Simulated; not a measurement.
# Screening in SrZrS3 (Pnma)

Aim: the electronic dielectric constant of SrZrS3 (Pnma) by perturbation theory, a sum over states and the RPA step of G0W0.

Main program and level: unnamed code; linear response on LDA, plane waves, PAW.

This is a report of a sequence of runs, with most program output left out.

## (1) The structure

Symmetry: Pnma, No. 62, orthorhombic system. The conventional cell has a = 8.504 Å, b = 3.820 Å, c = 13.917 Å, α = 90.00°, β = 90.00°, γ = 90.00°. Nearest to Sr lie 9 S at 3.03 to 3.75 Å. Nearest to Zr lie 6 S at 2.45 to 2.62 Å. Nearest to S lie 2 Zr at 2.56 Å and 3 Sr at 3.11 to 3.35 Å. Nearest to S lie 1 Zr at 2.45 Å and 4 Sr at 3.03 to 3.08 Å. Nearest to S lie 3 Zr at 2.58 to 2.62 Å and 2 Sr at 3.05 to 3.75 Å. Farther neighbours and most contacts between anions are not listed.

Geometry: measured lattice cell, ions relaxed with LDA; the structure entry is the Materials Project's. The runs that relaxed it are not among those shown. The default PAW set here is soft_2. Its files were made with PBE.

## (2) Response to a homogeneous field

The response to a uniform field gives ε∞, a yardstick for the screening that GW builds on its mesh.

This step: dielectric response by perturbation theory, LDA, plane waves, PAW.

The input, input.yaml:

```yaml
crystal:
  lattice:
    - [8.504, 0.0, 0.0]
    - [0.0, 3.82, 0.0]
    - [0.0, 0.0, 13.917]
  atoms:
    - { symbol: Sr, position: [0.0639569383, 0.25, 0.1809669861] }
    - { symbol: Sr, position: [0.9360430617, 0.75, 0.8190330139] }
    - { symbol: Sr, position: [0.5639569383, 0.25, 0.3190330139] }
    - { symbol: Sr, position: [0.4360430617, 0.75, 0.6809669861] }
    - { symbol: Zr, position: [0.6733195468, 0.75, 0.0554089213] }
    - { symbol: Zr, position: [0.1733195468, 0.75, 0.4445910787] }
    - { symbol: Zr, position: [0.8266804532, 0.25, 0.5554089213] }
    - { symbol: Zr, position: [0.3266804532, 0.25, 0.9445910787] }
    - { symbol: S, position: [0.6626736242, 0.75, 0.4842720432] }
    - { symbol: S, position: [0.2073510717, 0.25, 0.7845789962] }
    - { symbol: S, position: [0.4866046753, 0.25, 0.1053468256] }
    - { symbol: S, position: [0.9866046753, 0.25, 0.3946531744] }
    - { symbol: S, position: [0.3373263758, 0.25, 0.5157279568] }
    - { symbol: S, position: [0.0133953247, 0.75, 0.6053468256] }
    - { symbol: S, position: [0.1626736242, 0.75, 0.0157279568] }
    - { symbol: S, position: [0.7073510717, 0.25, 0.7154210038] }
    - { symbol: S, position: [0.2926489283, 0.75, 0.2845789962] }
    - { symbol: S, position: [0.7926489283, 0.75, 0.2154210038] }
    - { symbol: S, position: [0.8373263758, 0.25, 0.9842720432] }
    - { symbol: S, position: [0.5133953247, 0.75, 0.8946531744] }
kpoints:
  mp_grid: { grid: [4, 6, 2] }
hamiltonian:
  xc: lda
scf:
  occupations: { method: fixed }
dielectric: {}
```

Started as:

```bash
dft run input.yaml --threads 32 --pin off --max-ram 129024MiB --backend cuda --events-out ev --progress --plain --runs-dir out --devices 1 --max-vram 157GiB  # rebuilt from the run's record
```

Run time: 14 s. Hardware: 1 × NVIDIA GB200 with 32 threads of Arm Neoverse V2, shared host; peak memory 8.4 GiB.

This step gave:

| Quantity | Value |
| --- | --- |
| stated error of ε∞ | 0.058 |

One over ε∞ averages 0.12, well under the quarter of exact exchange in PBE0, which by this rule of thumb may open the gap too far.

High-frequency dielectric tensor:

```
7.56 0.00 0.00
0.00 9.70 0.00
0.00 0.00 7.45
```

Born effective charge (e), principal values of the symmetric part by kind of site:

| atom | atoms with these values | low | middle | high | mean |
| --- | --- | --- | --- | --- | --- |
| Sr1 | 4 | 2.20 | 2.87 | 3.13 | 2.73 |
| Zr5 | 4 | 3.25 | 4.97 | 7.47 | 5.23 |
| S9 | 4 | -4.30 | -2.76 | -1.28 | -2.78 |
| S10 | 4 | -3.48 | -2.09 | -1.88 | -2.48 |
| S11 | 4 | -3.50 | -2.73 | -1.86 | -2.70 |

In full for S10:

```
-2.45  0.00 -0.60
 0.00 -1.88  0.00
-0.62  0.00 -3.12
```

## (3) Independent-particle spectrum

The independent-particle spectrum shows where the oscillator strength lies, before excitons and local fields.

This step: independent-particle optics on LDA, plane waves, PAW.

input.yaml: that of step 2 with these lines changed.

```diff
@@ -32,2 +32,4 @@
   occupations: { method: fixed }
-dielectric: {}
+  n_extra_bands: 309
+output:
+  optics: { e_range: [0, 25], de: 0.1, sigma: 0.2 }
```

The job ended after 11 s (1 × NVIDIA GB200 with 32 threads; peak memory 10 GiB; 2.2 min of CPU time).

This step gave:

```
ε∞ without local fields (xx, yy, zz)                                   : 8.709, 10.47, 8.952
electrons in the f-sum (xx, yy, zz)                                    : 139.1, 139.2, 139.1
bands in the explicit sum (the static value is completed to all bands) : 389
```

The sum gives ε∞ = 8.71, 10.47 and 8.95 without local fields.

The ε₂ has structure finer than the step of the table below, so its rows give means over 0.5 eV, whole bins alone (the curve runs from 0 to 25 eV). Peaks (eV: height): xx 2.60: 8.73, 6.00: 9.29, 21.70: 1.84; yy 2.70: 17.3, 5.40: 9.08; zz 3.30: 11.8, 5.40: 10.7.

Independent particles, no local fields, Gaussian width 0.2 eV. ε₂ against photon energy; means over each step:

| photon energy (eV) | xx | yy | zz |
| --- | --- | --- | --- |
| 0.5 | 0.0322 | 0.139 | 0.00707 |
| 1.0 | 0.133 | 0.561 | 0.0956 |
| 1.5 | 0.924 | 1.71 | 0.537 |
| 2.0 | 2.63 | 5.49 | 1.56 |
| 2.5 | 7.48 | 12.5 | 6.21 |
| 3.0 | 7.28 | 11.4 | 10.0 |
| 3.5 | 6.51 | 6.06 | 10.7 |
| 4.0 | 5.70 | 5.51 | 6.34 |
| 4.5 | 6.10 | 6.77 | 5.09 |
| 5.0 | 8.02 | 8.19 | 7.14 |
| 5.5 | 8.93 | 8.79 | 10.3 |
| 6.0 | 9.13 | 8.55 | 8.85 |
| 6.5 | 8.41 | 7.60 | 7.83 |
| 7.0 | 6.94 | 6.77 | 7.69 |
| 7.5 | 6.12 | 5.33 | 6.49 |
| 8.0 | 4.71 | 4.28 | 4.91 |
| 8.5 | 3.54 | 3.61 | 3.81 |
| 9.0 | 2.84 | 2.94 | 3.08 |
| 9.5 | 2.28 | 2.74 | 2.67 |
| 10.0 | 2.09 | 2.61 | 2.37 |
| 10.5 | 2.11 | 2.44 | 2.08 |
| 11.0 | 2.30 | 2.40 | 2.10 |
| 11.5 | 2.35 | 2.18 | 2.28 |
| 12.0 | 2.42 | 2.01 | 2.15 |
| 12.5 | 2.30 | 1.84 | 2.04 |
| 13.0 | 2.25 | 1.84 | 2.01 |
| 13.5 | 1.72 | 1.79 | 1.63 |
| 14.0 | 1.35 | 1.51 | 1.33 |
| 14.5 | 1.08 | 1.04 | 0.939 |
| 15.0 | 0.839 | 0.761 | 0.667 |
| 15.5 | 0.676 | 0.616 | 0.595 |
| 16.0 | 0.577 | 0.530 | 0.551 |
| 16.5 | 0.491 | 0.484 | 0.487 |
| 17.0 | 0.401 | 0.440 | 0.419 |
| 17.5 | 0.350 | 0.365 | 0.357 |
| 18.0 | 0.348 | 0.358 | 0.314 |
| 18.5 | 0.339 | 0.419 | 0.282 |
| 19.0 | 0.280 | 0.436 | 0.260 |
| 19.5 | 0.223 | 0.495 | 0.182 |
| 20.0 | 0.321 | 0.598 | 0.393 |
| 20.5 | 0.599 | 0.813 | 0.792 |
| 21.0 | 0.962 | 0.877 | 0.914 |
| 21.5 | 1.54 | 0.967 | 1.20 |
| 22.0 | 1.55 | 1.01 | 1.36 |
| 22.5 | 1.08 | 0.887 | 1.18 |
| 23.0 | 0.884 | 0.844 | 1.14 |
| 23.5 | 0.672 | 0.692 | 0.686 |
| 24.0 | 0.472 | 0.503 | 0.304 |
| 24.5 | 0.336 | 0.368 | 0.314 |

The loss function has structure finer than the step of the table below, so its rows give means over 1 eV, whole bins alone (the curve runs from 0 to 25 eV). Peaks (eV: height): xx 17.1: 2.55, 24.6: 2.66; yy 17.2: 2.31, 24.2: 2.11; zz 17.2: 2.44, 23.9: 3.29.

Independent particles, no local fields, Gaussian width 0.2 eV. Table of loss function by photon energy; means over each step:

```csv
photon energy (eV),xx,yy,zz
1,0.00222,0.00424,0.00137
2,0.0187,0.0208,0.0111
3,0.0687,0.0870,0.0484
4,0.0849,0.101,0.113
5,0.0802,0.0906,0.0755
6,0.103,0.115,0.110
7,0.141,0.148,0.130
8,0.183,0.208,0.173
9,0.292,0.299,0.263
10,0.452,0.368,0.372
11,0.441,0.405,0.457
12,0.416,0.469,0.444
13,0.413,0.513,0.450
14,0.547,0.517,0.530
15,0.841,0.863,0.938
16,1.52,1.68,1.67
17,2.33,2.18,2.30
18,1.59,1.37,1.75
19,0.821,0.827,0.734
20,0.307,0.609,0.296
21,0.375,0.695,0.495
22,0.657,0.850,0.656
23,1.14,1.14,0.886
24,2.06,1.82,2.41
```

## (4) RPA screening from the G0W0 run

Now the one-shot GW correction: screening in the RPA, then the self-energy of the levels asked for.

This step: G0W0 on LDA, plane waves, PAW.

input.yaml: that of step 3 with these lines changed.

```diff
@@ -27,3 +27,3 @@
 kpoints:
-  mp_grid: { grid: [4, 6, 2] }
+  mp_grid: { grid: [2, 4, 2] }
 hamiltonian:
@@ -32,4 +32,7 @@
   occupations: { method: fixed }
-  n_extra_bands: 309
-output:
-  optics: { e_range: [0, 25], de: 0.1, sigma: 0.2 }
+gw:
+  n_empty_bands: 1349
+  ecut_chi: 120.0
+  qp_bands: [v2, c2]
+  qp_kpoints: band_edges
+  screening: { model: contour_deformation }
```

Elapsed: 51 s, on 1 × NVIDIA GB200 with 32 threads; peak memory 7.6 GiB; 2.9 min of CPU time.

This step gave:

* bands summed: 1429
* RPA ε∞ on this mesh (eigenvalues): 7.158, 7.453, 10.56
* plane waves in the screening matrix: 1349
* G0W0 gap on the mesh: 1.332 eV
* k of the valence top: 0, 0, 0
* k of the conduction bottom: 0, 0, 0
* starting gap on the mesh: 0.3730 eV
* least direct G0W0 gap on the computed points: 1.332 eV

The gap on the mesh goes from 0.37 eV to 1.33 eV, a correction of +0.96 eV. Between the two edge states, bare exchange in place of the xc potential would open the gap by 6.86 eV, and correlation takes back 5.90 eV.

Mean over the mesh in bins of 0.25 1/Å. Static inverse dielectric function, diagonal against length of q+G:

```
length of q+G (Å⁻¹)  static inverse dielectric function, diagonal
               0.30                                         0.160
               0.53                                         0.198
               0.80                                         0.262
               0.99                                         0.317
               1.25                                         0.391
               1.50                                         0.464
               1.75                                         0.532
               2.00                                         0.597
               2.25                                         0.656
               2.51                                         0.708
               2.76                                         0.749
               3.01                                         0.784
               3.26                                         0.815
               3.50                                         0.841
               3.75                                         0.866
               4.00                                         0.888
               4.25                                         0.907
               4.51                                         0.925
               4.75                                         0.939
               5.00                                         0.950
               5.25                                         0.960
               5.49                                         0.968
```

## (5) The values together

Times are wall times on 1 × NVIDIA GB200 with 32 threads of Arm Neoverse V2, shared host, good to a factor of about two.

```
                                          method                            mesh  ε∞, low  middle   high  mean  time
perturbation theory (local fields and xc kernel)  4×6×2 (response on 336 points)     7.45    7.56   9.70  8.23  14 s
               sum over states (no local fields)                           4×6×2     8.71    8.95  10.47  9.38  11 s
           RPA with local fields, on the GW mesh                           2×4×2     7.16    7.45  10.56  8.39  51 s
```

## (6) What came out

- perturbation theory (local fields and xc kernel): 7.45, 7.56, 9.70
- sum over states (no local fields): 8.71, 8.95, 10.47
- RPA with local fields, on the GW mesh: 7.16, 7.45, 10.56

What this shows: Mean Born effective charge: Sr1 2.73, Zr5 5.23, S9 -2.78, S10 -2.48, S11 -2.70 e. Distinct peaks of the ε₂ (xx) stand at 2.6, 6.0 and 21.7 eV; the one at 6 eV is strongest. The most distinct maxima of the loss function (xx) lie at 17.1 and 24.6 eV, the highest at 24.6 eV. The sum without local fields gives 9.38 in the mean against 8.23 by perturbation theory; local fields lower ε∞ and the xc kernel gives part of it back, though the sum also carries the error of its own mesh. The RPA values on the 2×4×2 mesh average 1.02 times those of perturbation theory (means 8.39 and 8.23, which can hide unlike anisotropies). Without the xc kernel RPA should lie a little lower; it lies higher here. Perturbation theory sums its response on a denser mesh of its own, so the coarser sum of the GW run is the likely cause. LDA usually puts the gap too low, which tends to raise ε∞. Ions are clamped, so the lattice part of the static constant is not in these numbers.

[Paths, hosts, dates, memory and timing lines, banners, echoed tables and standing remarks are left out of the program output.]

[Logs are printed without paths, hosts, clocks, repeated set-up lines and the standing remarks that a program may print on its own settings, such as how far it seeks lower states.]

[Runs of the session that timed out or met a known fault of the program may be left out.]

[Cells called generated may have been cut or substituted from an entry of the Crystallography Open Database or the Materials Project.]

[Hosts, paths, dates, database ids (printed as entryN), source tags and the programs' standing remarks are cut or masked in the printed files.]
